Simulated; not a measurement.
**Collinear magnetic orders of YFe2**

A self-consistent run ends on one state, which hangs on the start. Several orders of YFe2 are therefore started and their energies compared.

Method: LDA; plane-wave spin-polarised DFT, collinear, default PAW files, self-consistent single point.

**1. Starting point**

It takes space group Fd-3m (No. 227, cubic). Conventional cell: a = 7.349 Å, b = 7.349 Å, c = 7.349 Å, α = 90.00°, β = 90.00°, γ = 90.00°. Nearest to Y lie 12 Fe at 3.05 Å and 4 Y at 3.18 Å. Fe has 6 Fe at 2.60 Å and 6 Y at 3.05 Å nearest. Farther neighbours are not listed.

**2. Run 1 (ferro ++++)**

A self-consistent run from these starting moments shows which magnetic state they lead to.

All moments start parallel, the simplest order.

input.yaml

```yaml
crystal:
  lattice:
    - [0.0, 3.6745894854, 3.6745894854]
    - [3.6745894854, 0.0, 3.6745894854]
    - [3.6745894854, 3.6745894854, 0.0]
  atoms:
    - { symbol: "Y", position: [0.25, 0.25, 0.25] }
    - { symbol: "Y", position: [0.0, 0.0, 0.0] }
    - { symbol: Fe, position: [0.625, 0.625, 0.625], spin: 2.8 }
    - { symbol: Fe, position: [0.125, 0.625, 0.625], spin: 2.8 }
    - { symbol: Fe, position: [0.625, 0.125, 0.625], spin: 2.8 }
    - { symbol: Fe, position: [0.625, 0.625, 0.125], spin: 2.8 }
magnetization:
  spin_polarized: true
kpoints:
  mp_grid: { grid: [10, 10, 10] }
hamiltonian:
  xc: lda
scf:
  occupations: { method: fermi_dirac, width: 0.1 }
  lower_state_search: "off"
checkpoint:
  write: ground.run
  compress: false
  write_wavefunctions: false
  write_every: 100000
```

Launch:

```bash
$ dft run input.yaml --threads 4 --pin off --max-ram 8192MiB --backend cpu --events-out ev --progress --plain --runs-dir out
```

Numbers of over 12 decimals in the logs are rounded to 6 here.

The log of the run:

```text
Engine: dft, aarch64-unknown-linux-gnu
Pseudopotentials: kind: paw
Pseudopotential: Y, paw, valence charge 11, recommended cutoff 420 eV (normal), Y.paw
Pseudopotential: Fe, paw, valence charge 16, recommended cutoff 420 eV (normal), Fe.paw
Functional definition: SPW92
  exchange = slater_x
  correlation = pw_c
Crystal: 6 atoms, lattice volume = 99.233 Å³
Basis set: ecut = 420 eV, 1917 PW (Γ)
Bands: 59, of which v1, the nominal top of the filled ones, is band 43 counted from 1 (42 counted from 0)
Symmetry: 48 space group operations
Space group: Fd-3m (ITA 227), of the structure as read, at distance tolerance 4.6e-5 Å
Magnetic group: BNS 227.128 (UNI 1630), of the structure as read, at distance tolerance 4.6e-5 Å
k-points: 47 of 1000
Non-local potential: Y, projectors of the file, l = 0: 3, l = 1: 2, l = 2: 2, l = 3: 1
Non-local potential: Fe, projectors of the file, l = 0: 3, l = 1: 2, l = 2: 3, l = 3: 1
PAW form: soft (Blöchl's): semilocal exchange-correlation on the pseudo side does not see the compensation charge
PAW frozen core: Y, regenerated for the run's functional, and the local potential with it (the file was generated under x = pbe(κ = 0.804, μ = 0.219515), c = pbe(β = 0.066725))
PAW frozen core: Fe, regenerated for the run's functional, and the local potential with it (the file was generated under x = pbe(κ = 0.804, μ = 0.219515), c = pbe(β = 0.066725))
PAW one-centre angular grid: Y, 590 points (default); XC on 64 Gauss nodes
PAW one-centre angular grid: Fe, 590 points (default); XC on 64 Gauss nodes
Initial density: superposition of atomic densities (chi_scale 0.1, normalization cell, long waves kept (reshape's long-wave potential 0.00 eV rms))
Starting moments: Σ|m| = 11.2 μB on 4 of 6 sites
Initial wavefunctions: pseudopotential atomic-orbital guess
Functional: x = slater, c = lda
SCF iter   1: F=—  HF=-25171.874972 eV  |F-HF|=—  |Δ(HF+E_count)|=         —  Δρ=1.03e-1 (↑1.03e-1 ↓3.21e-2)  dr2=1.08e1  dr2_m=1.80e0  M=7.681 μB ∫|m|=9.254 μB  β_m=0.30  ethr=3.10e-3  ⟨swp⟩=5.9  Hψ=17087  notcnv=0  defer=15
preconditioner: auto → Kerker (q_TF=auto, 2.664 Å⁻¹)  [metal: Δε(μ)=0.003 eV  Ē_g=9.669 eV  σ=0.100 eV  W_gap=0.01  n_scr=26 (ndim 8)  ℏωp=26.4 eV  f_vac=0.000  D(μ)=7.08/eV (n_scr^D=64)]
spin=Collinear: Kerker preconditioning applied to the charge; magnetization (m = ρ↑ − ρ↓) channel mixes plain (no charge-response kernel on spin).
SCF iter   2: F=—  HF=-25171.212671 eV  |F-HF|=—  |Δ(HF+E_count)|=   6.62e-1  Δρ=4.26e-2 (↑1.72e-2 ↓4.26e-2)  dr2=2.65e0  dr2_m=6.67e-1  M=7.656 μB ∫|m|=9.083 μB  β_m=0.30  ethr=3.10e-3  ⟨swp⟩=2.6  Hψ=10717  notcnv=0  defer=195
SCF iter   3: F=—  HF=-25171.050068 eV  |F-HF|=—  |Δ(HF+E_count)|=   1.63e-1  Δρ=2.88e-2 (↑2.88e-2 ↓1.75e-2)  dr2=4.83e-1  dr2_m=4.26e-1  M=7.461 μB ∫|m|=9.124 μB  β_m=0.30  ethr=3.08e-3  ⟨swp⟩=2.0  Hψ=7202  notcnv=0  defer=201
SCF iter   4: F=—  HF=-25171.002704 eV  |F-HF|=—  |Δ(HF+E_count)|=   4.74e-2  Δρ=1.96e-2 (↑1.06e-2 ↓1.96e-2)  dr2=8.20e-2  dr2_m=1.88e-1  M=7.332 μB ∫|m|=9.226 μB  β_m=0.30  ethr=5.62e-4  ⟨swp⟩=2.6  Hψ=11472  notcnv=0  defer=178
SCF iter   5: F=—  HF=-25170.994532 eV  |F-HF|=—  |Δ(HF+E_count)|=   8.17e-3  Δρ=1.53e-2 (↑9.45e-3 ↓1.53e-2)  dr2=4.45e-2  dr2_m=1.35e-1  M=7.190 μB ∫|m|=9.140 μB  β_m=0.30  ethr=9.53e-5  ⟨swp⟩=2.0  Hψ=8703  notcnv=0  defer=173
SCF iter   6: F=—  HF=-25171.011144 eV  |F-HF|=—  |Δ(HF+E_count)|=   1.66e-2  Δρ=1.02e-2 (↑1.02e-2 ↓9.89e-3)  dr2=1.36e-3  dr2_m=9.12e-2  M=7.069 μB ∫|m|=9.117 μB  β_m=0.30  ethr=5.18e-5  ⟨swp⟩=1.1  Hψ=5386  notcnv=0  defer=173
SCF iter   7: F=—  HF=-25171.029468 eV  |F-HF|=—  |Δ(HF+E_count)|=   1.83e-2  Δρ=9.65e-3 (↑9.65e-3 ↓7.35e-3)  dr2=5.41e-3  dr2_m=6.52e-2  M=6.970 μB ∫|m|=9.070 μB  β_m=0.30  ethr=1.58e-6  ⟨swp⟩=2.5  Hψ=10518  notcnv=0  defer=173
Mixer restart at iter 7: flushing history
spin-set hold released at iteration 7 (site moments contracting): the magnetisation degrees of freedom join the quasi-Newton model from the next iteration; the mixer history was flushed
SCF iter   8: F=—  HF=-25171.040614 eV  |F-HF|=—  |Δ(HF+E_count)|=   1.11e-2  Δρ=7.39e-3 (↑7.39e-3 ↓6.71e-3)  dr2=4.91e-4  dr2_m=4.51e-2  M=6.895 μB ∫|m|=9.028 μB  β_m=0.58  ethr=1.58e-6  ⟨swp⟩=2.5  Hψ=7980  notcnv=0  defer=173
SCF iter   9: F=—  HF=-25171.069322 eV  |F-HF|=—  |Δ(HF+E_count)|=   2.87e-2  Δρ=8.78e-3 (↑8.78e-3 ↓2.34e-3)  dr2=1.07e-1  dr2_m=1.09e-2  M=6.589 μB ∫|m|=8.857 μB  β_m=0.49  ethr=5.71e-7  ⟨swp⟩=2.8  Hψ=11324  notcnv=0  defer=173
SCF iter  10: F=—  HF=-25171.060601 eV  |F-HF|=—  |Δ(HF+E_count)|=   8.72e-3  Δρ=2.14e-3 (↑7.70e-4 ↓2.14e-3)  dr2=7.11e-3  dr2_m=7.95e-4  M=6.510 μB ∫|m|=8.770 μB  β_m=0.71  ethr=5.71e-7  ⟨swp⟩=3.0  Hψ=11930  notcnv=0  defer=173
SCF iter  11: F=—  HF=-25171.061457 eV  |F-HF|=—  |Δ(HF+E_count)|=   8.56e-4  Δρ=1.13e-3 (↑5.56e-4 ↓1.13e-3)  dr2=2.70e-3  dr2_m=1.40e-4  M=6.496 μB ∫|m|=8.715 μB  β_m=0.86  ethr=5.71e-7  ⟨swp⟩=2.0  Hψ=7297  notcnv=0  defer=170
SCF iter  12: F=—  HF=-25171.061469 eV  |F-HF|=—  |Δ(HF+E_count)|=   1.22e-5  Δρ=1.55e-4 (↑1.55e-4 ↓7.49e-5)  dr2=8.41e-6  dr2_m=1.06e-5  M=6.484 μB ∫|m|=8.678 μB  β_m=0.93  ethr=5.71e-7  ⟨swp⟩=1.7  Hψ=6655  notcnv=0  defer=170
SCF iter  13: F=—  HF=-25171.061471 eV  |F-HF|=—  |Δ(HF+E_count)|=   2.08e-6  Δρ=1.25e-4 (↑1.25e-4 ↓6.98e-5)  dr2=3.31e-5  dr2_m=8.34e-7  M=6.484 μB ∫|m|=8.669 μB  β_m=0.93  ethr=9.78e-9  ⟨swp⟩=2.4  Hψ=9066  notcnv=0  defer=170
SCF iter  14: F=—  HF=-25171.061469 eV  |F-HF|=—  |Δ(HF+E_count)|=   2.54e-6  Δρ=1.71e-5 (↑9.14e-6 ↓1.71e-5)  dr2=6.81e-7  dr2_m=2.17e-8  M=6.484 μB ∫|m|=8.667 μB  β_m=0.96  ethr=9.78e-9  ⟨swp⟩=2.2  Hψ=8042  notcnv=0  defer=170
SCF iter  15: F=—  HF=-25171.061469 eV  |F-HF|=—  |Δ(HF+E_count)|=   8.12e-9  Δρ=1.01e-5 (↑1.01e-5 ↓7.11e-6)  dr2=2.79e-7  dr2_m=3.71e-9  M=6.484 μB ∫|m|=8.667 μB  β_m=0.93  ethr=7.92e-10  ⟨swp⟩=1.0  Hψ=5375  notcnv=0  defer=170
SCF iter  16: F=-25171.061469 eV  HF=-25171.061469 eV  |F-HF|=3.64e-12  |Δ(HF+E_count)|=   2.22e-8  Δρ=1.99e-7 (↑1.99e-7 ↓1.97e-7)  dr2=6.03e-11  dr2_m=1.75e-11  M=6.484 μB ∫|m|=8.667 μB  ethr=1.16e-10  ⟨swp⟩=1.2  Hψ=11337  notcnv=0
SCF 1 converged in 16 iterations: F = -25171.061469 eV  dr2 = 6.03e-11
  greatest PAW one-centre occupation: 1.002 electrons in one spin orbital (limit 2), on the Fe atom at site 3 (counted from 0), in its partial waves of l = 1
SCF converged after 16 iterations
Magnetization: 6.4844 μB (46.2422 up, 39.7578 down)
Absolute magnetization: 8.6668 μB (∫|ρ↑−ρ↓|, with the PAW one-centre terms)
Spin contamination: 0.5195 ħ² per cell (⟨S²⟩ above its minimum at these occupations)
Per-site moments (μB) at R_I (Å): [(-0.261495, 1.256809), (-0.261495, 1.256809), (1.884387, 1.071810), (1.884387, 1.071810), (1.884387, 1.071810), (1.884387, 1.071810)]
Free energy (F): -25171.061469 eV
Harris-Foulkes:  -25171.061469 eV  (|F-HF|=3.64e-12)
Internal energy: -25170.845959 eV  (E = F + TS)
E sigma→0 (E₀):  -25170.953714 eV
Entropy (-TS):   -0.215510 eV (-35.918 meV/atom)
Fermi energy:    14.221773 eV
--- Per-component energies (eV) ---
  E_band       = -1210.312914
  E_kinetic    = 2017.539207
  E_local      = -11638.304073  (includes V_loc(G=0)·N_el)
  E_nonlocal   = 998.990529
  E_hartree    = 4862.952754
  E_xc         = -811.270554
  E_vxc        = -1002.539551  (∫ρ·V_xc dr)
  E_paw        = -10672.821484  (= ΣΔE_a)
  E_vpaw       = -1311.907768  (= ΣTr[D̂ρ^β])
  E_aug_tail   = 0.003343  (compensation charges beyond the density's cutoff)
  E_ewald      = -9930.200994
  E_core_change = 2.265314  (= ΣΔE_core)
  E_smearing   = -0.215510  (= −TS)
  E_closure    = 0.000000  (closes the sum)
  Σ components = -25171.061469   (vs F -25171.061469, Δ=0.00e0)
```

Wall time 14 s (4 threads of Arm Neoverse V1, shared host); peak memory 0.68 GiB; 54 s of CPU time.

Site moment by atom:

| atom | site moment (μB) |
| --- | --- |
| Y1 | -0.26 |
| Y2 | -0.26 |
| Fe3 | 1.88 |
| Fe4 | 1.88 |
| Fe5 | 1.88 |
| Fe6 | 1.88 |

The run ends ferromagnetic, with moments up to 1.88 μB.

**3. Order 2, typed as antiferro ++−−**

Now an order with opposed moments, at the same cutoff and smearing.

input.yaml, the sections that differ from step 2:

```yaml
crystal:
  lattice:
    - [0.0, 3.6745894854, 3.6745894854]
    - [3.6745894854, 0.0, 3.6745894854]
    - [3.6745894854, 3.6745894854, 0.0]
  atoms:
    - { symbol: "Y", position: [0.25, 0.25, 0.25] }
    - { symbol: "Y", position: [0.0, 0.0, 0.0] }
    - { symbol: Fe, position: [0.625, 0.625, 0.625], spin: 2.8 }
    - { symbol: Fe, position: [0.125, 0.625, 0.625], spin: 2.8 }
    - { symbol: Fe, position: [0.625, 0.125, 0.625], spin: -2.8 }
    - { symbol: Fe, position: [0.625, 0.625, 0.125], spin: -2.8 }
output:
  write_density: true
  write_potential: true
  elf: true
  volumetric_format: npy
# magnetization, kpoints, hamiltonian, scf, checkpoint: as in step 2
```

The log of the run:

```text
[...]
Crystal: 6 atoms, lattice volume = 99.233 Å³
Basis set: ecut = 420 eV, 1917 PW (Γ)
Bands: 59, of which v1, the nominal top of the filled ones, is band 43 counted from 1 (42 counted from 0)
Symmetry: 8 space group operations
[...]
k-points: 171 of 1000
[...]
Starting moments: Σ|m| = 11.2 μB on 4 of 6 sites
Starting magnetic order: altermagnet, d-wave, planar spin-momentum locking; spin-degenerate planes through Γ normal to [1 -1 1], [1 1 -1] of the run's lattice
[...]
SCF iter   1: F=—  HF=-25171.692768 eV  |F-HF|=—  |Δ(HF+E_count)|=         —  Δρ=8.72e-2 (↑8.72e-2 ↓8.72e-2)  dr2=1.61e1  dr2_m=2.06e0  M=-0.000 μB ∫|m|=8.901 μB  β_m=0.30  ethr=3.10e-3  ⟨swp⟩=5.7  Hψ=63033  notcnv=0  defer=198
[...]
SCF iter  20: F=-25170.529582 eV  HF=-25170.529582 eV  |F-HF|=3.09e-8  |Δ(HF+E_count)|=   3.87e-8  Δρ=4.03e-6 (↑3.17e-6 ↓4.03e-6)  dr2=3.00e-8  dr2_m=2.55e-9  M=-0.000 μB ∫|m|=5.974 μB  ethr=1.16e-10  ⟨swp⟩=7.0  Hψ=54536  notcnv=0
SCF 1 converged in 20 iterations: F = -25170.529582 eV  dr2 = 3.00e-8
[...]
SCF converged after 20 iterations
Magnetization: -0.0005 μB (42.9998 up, 43.0002 down)
Absolute magnetization: 5.9738 μB (∫|ρ↑−ρ↓|, with the PAW one-centre terms)
[...]
Per-site moments (μB) at R_I (Å): [(1.4083668261522086e-5, 1.256809), (1.4083668261274475e-5, 1.256809), (1.404411, 1.071810), (1.404411, 1.071810), (-1.404668, 1.071810), (-1.404668, 1.071810)]
Free energy (F): -25170.529582 eV
[...]
Internal energy: -25170.172543 eV  (E = F + TS)
E sigma→0 (E₀):  -25170.351062 eV
Entropy (-TS):   -0.357039 eV (-59.507 meV/atom)
Fermi energy:    14.285659 eV
[...]
--- Band table (eV; the first three rows and the last of 342) ---
  k-point 0 ↑: bands = [... 39 lower, 14.1172, 14.3705, 14.3913, 14.5302, 14.5569, 14.5735, 14.6556, 14.8145, ... 12 higher]
  k-point 1 ↑: bands = [... 39 lower, 14.1562, 14.2053, 14.3766, 14.4100, 14.4170, 14.5929, 14.7770, 14.8451, ... 12 higher]
  k-point 2 ↑: bands = [... 39 lower, 13.9964, 14.0667, 14.1399, 14.3649, 14.3671, 14.4916, 14.8199, 14.9493, ... 12 higher]
  k-point 170 ↓: bands = [... 39 lower, 13.6433, 13.7328, 13.7792, 13.9745, 14.1279, 14.5093, 14.6029, 15.0364, ... 12 higher]
```

Elapsed: 69 s, on 4 threads; peak memory 1.4 GiB; 4.6 min of CPU time.

Site moment by atom:

| atom | site moment (μB) |
| --- | --- |
| Y1 | 0.00 |
| Y2 | 0.00 |
| Fe3 | 1.40 |
| Fe4 | 1.40 |
| Fe5 | -1.40 |
| Fe6 | -1.40 |

The run ends antiferromagnetic, with moments up to 1.40 μB, 88.6 meV an atom above the first run in free energy.

Spin density in the ac plane of a cell with a along [110], b along [-110] and c along [001] of the cube at fractional y = 0.000, with atoms of Y and Fe within 0.2 Å of it.

Ten even steps from '_' (-2.7 e/Å³) to '@' (2.7 e/Å³), each cell a mean:
```
++++++++++++++++++========++++++++++++++++++++++======++++
++++++++++++++++++++++++++++++++++++++++++++++++++++++++++
++++++++++++++++++++++++++++++++++++++++++++++++++++++++++
++++++++++++++++++++++++++++++++++++++++++++++++++++++++++
++++++++++++++++++++++++++++++++++++++++++++++++++++++++++
++++++++++++++++++++++++++++++++++++++++++++++++++++++++++
++++++++++++++++++++++++++++++++++++++++++++++++++++++++++
++++++++++++++++++++++++++++++++++++++++++++++++++++++++++
++++++++++++++++++++++++++++++++++++++++++++++++++++++++++
++++++++++++++++++++++++++++++++++++++++++++++++++++++++++
++++++++++++++++++++++++++++++++++++++++++++++++++++++++++
++++++++++++++++++++++++++++++++++++++++++++++++++++++++++
++++++++++++++++++++++++++++++++++++++++++++++++++++++++++
++++++++++++++++++++++++++++++++++++++++++++++++++++++++++
++++++++++++++++++==========++++++++++++++++++==========++
++++++++++++++++============++++++++++++++++==============
++++++%%##++++++====::..====++++++##%%**++++====--..--====
++++**@@%%++++++====..__--====++++%%@@##++++====::__::====
++++++****++++++====----====++++++****++++++======----====
++++++++++++++++============++++++++++++++++++============
```
Columns run along a (10.4 Å), rows up along c (7.3 Å), edges of the conventional cell, whose origin can differ from the input's. Atoms in or near the plane, at fractional coordinates: Y at (0.25, 0.75), Y at (0.75, 0.75), Y at (0.00, 0.50), Y at (0.50, 0.50), Fe at (0.13, 0.12), Fe at (0.62, 0.12), Fe at (0.37, 0.12), Fe at (0.88, 0.12).

Valence density in the ac plane of a cell with a along [110], b along [-110] and c along [001] of the cube at fractional y = 0.000, with atoms of Y and Fe within 0.2 Å of it. It is the smooth field of the valence electrons, not physical close to the nuclei.

Ten steps, logarithmic in the rise over the least value, from '_' (0 e/Å³) to '@' (28 e/Å³), each cell a mean:
```
__________________________________________________________
..____________..____________..____________________________
..________..::--::..________..__________::----::__________
________..--==++==--..________________::==++++==::________
________..==++++++==..________________::++++++++::________
________..==++++++--..________________::==++++==::________
..________::======::________..________..--====--..________
--::..______..::..______..::----..______..::::..______..--
++==::__________________::==++++--..________________..--++
++++--..______________..--++++++==::________________::==++
++++--________________..--++++++==::________________::==++
==--..__________________::--====::..________________..--==
::..__________..__________..::....________....________..::
__________________________________________________________
____........______........________......________......____
__..--++++::..__..::++++--..____::==++==..____..==++==::__
..::**@@%%++......++%%%%**::....==%%@@##--....--##@@%%==..
..--##@@@@**::..::**@@@@##::....++%%@@%%==....==%%@@%%++..
..::++####==..__..==####++::....--**##**::....::**##**--..
__..::----..______..----::..____..::--::..____..::--::..__
```
Columns run along a (10.4 Å), rows up along c (7.3 Å), edges of the conventional cell, whose origin can differ from the input's. Atoms in or near the plane, at fractional coordinates: Y at (0.25, 0.75), Y at (0.75, 0.75), Y at (0.00, 0.50), Y at (0.50, 0.50), Fe at (0.13, 0.12), Fe at (0.62, 0.12), Fe at (0.37, 0.12), Fe at (0.88, 0.12).

ELF in the ac plane of a cell with a along [110], b along [-110] and c along [001] of the cube at fractional y = 0.000, with atoms of Y and Fe within 0.2 Å of it. It is the smooth field of the valence electrons, not physical close to the nuclei.

Ten even steps from '0' (0.07) to '9' (0.83), each cell a mean:
```
43322222222234443222222222234
33442112112443334431111113443
33431267621343334421477412343
34421799962244344314999841344
44313986883134444216977961244
22203897983122222116988961122
11001599951001111003899830001
76200134310026874000244200047
99610111110169998301111110389
69821343431289679512433421597
89712444442279799413444431498
98313433343148996114433431269
42124433344213441134333343124
11233433343211111234433443211
32111234321112332112344311123
32233123213322321332133123323
22587412147852223786222268732
22698412149952213897222279831
21365323235631322564222246522
42121134212112431121233212113
```
Columns run along a (10.4 Å), rows up along c (7.3 Å), edges of the conventional cell, whose origin can differ from the input's. Atoms in or near the plane, at fractional coordinates: Y at (0.25, 0.75), Y at (0.75, 0.75), Y at (0.00, 0.50), Y at (0.50, 0.50), Fe at (0.13, 0.12), Fe at (0.62, 0.12), Fe at (0.37, 0.12), Fe at (0.88, 0.12).

[end of part 1 of 2]

[Logs and program files are shortened in this print: banners, set-up blocks, solver, clock and traceback lines can be left out without a mark of their own.]

[Logs are printed without paths, hosts, clocks, repeated set-up lines and the standing remarks that a program may print on its own settings, such as how far it seeks lower states.]

[Hosts, paths, dates, database ids (printed as entryN), source tags and the programs' standing remarks are cut or masked in the printed files.]

[Where a cell is said to come from a database of computed structures, the database is the Materials Project.]
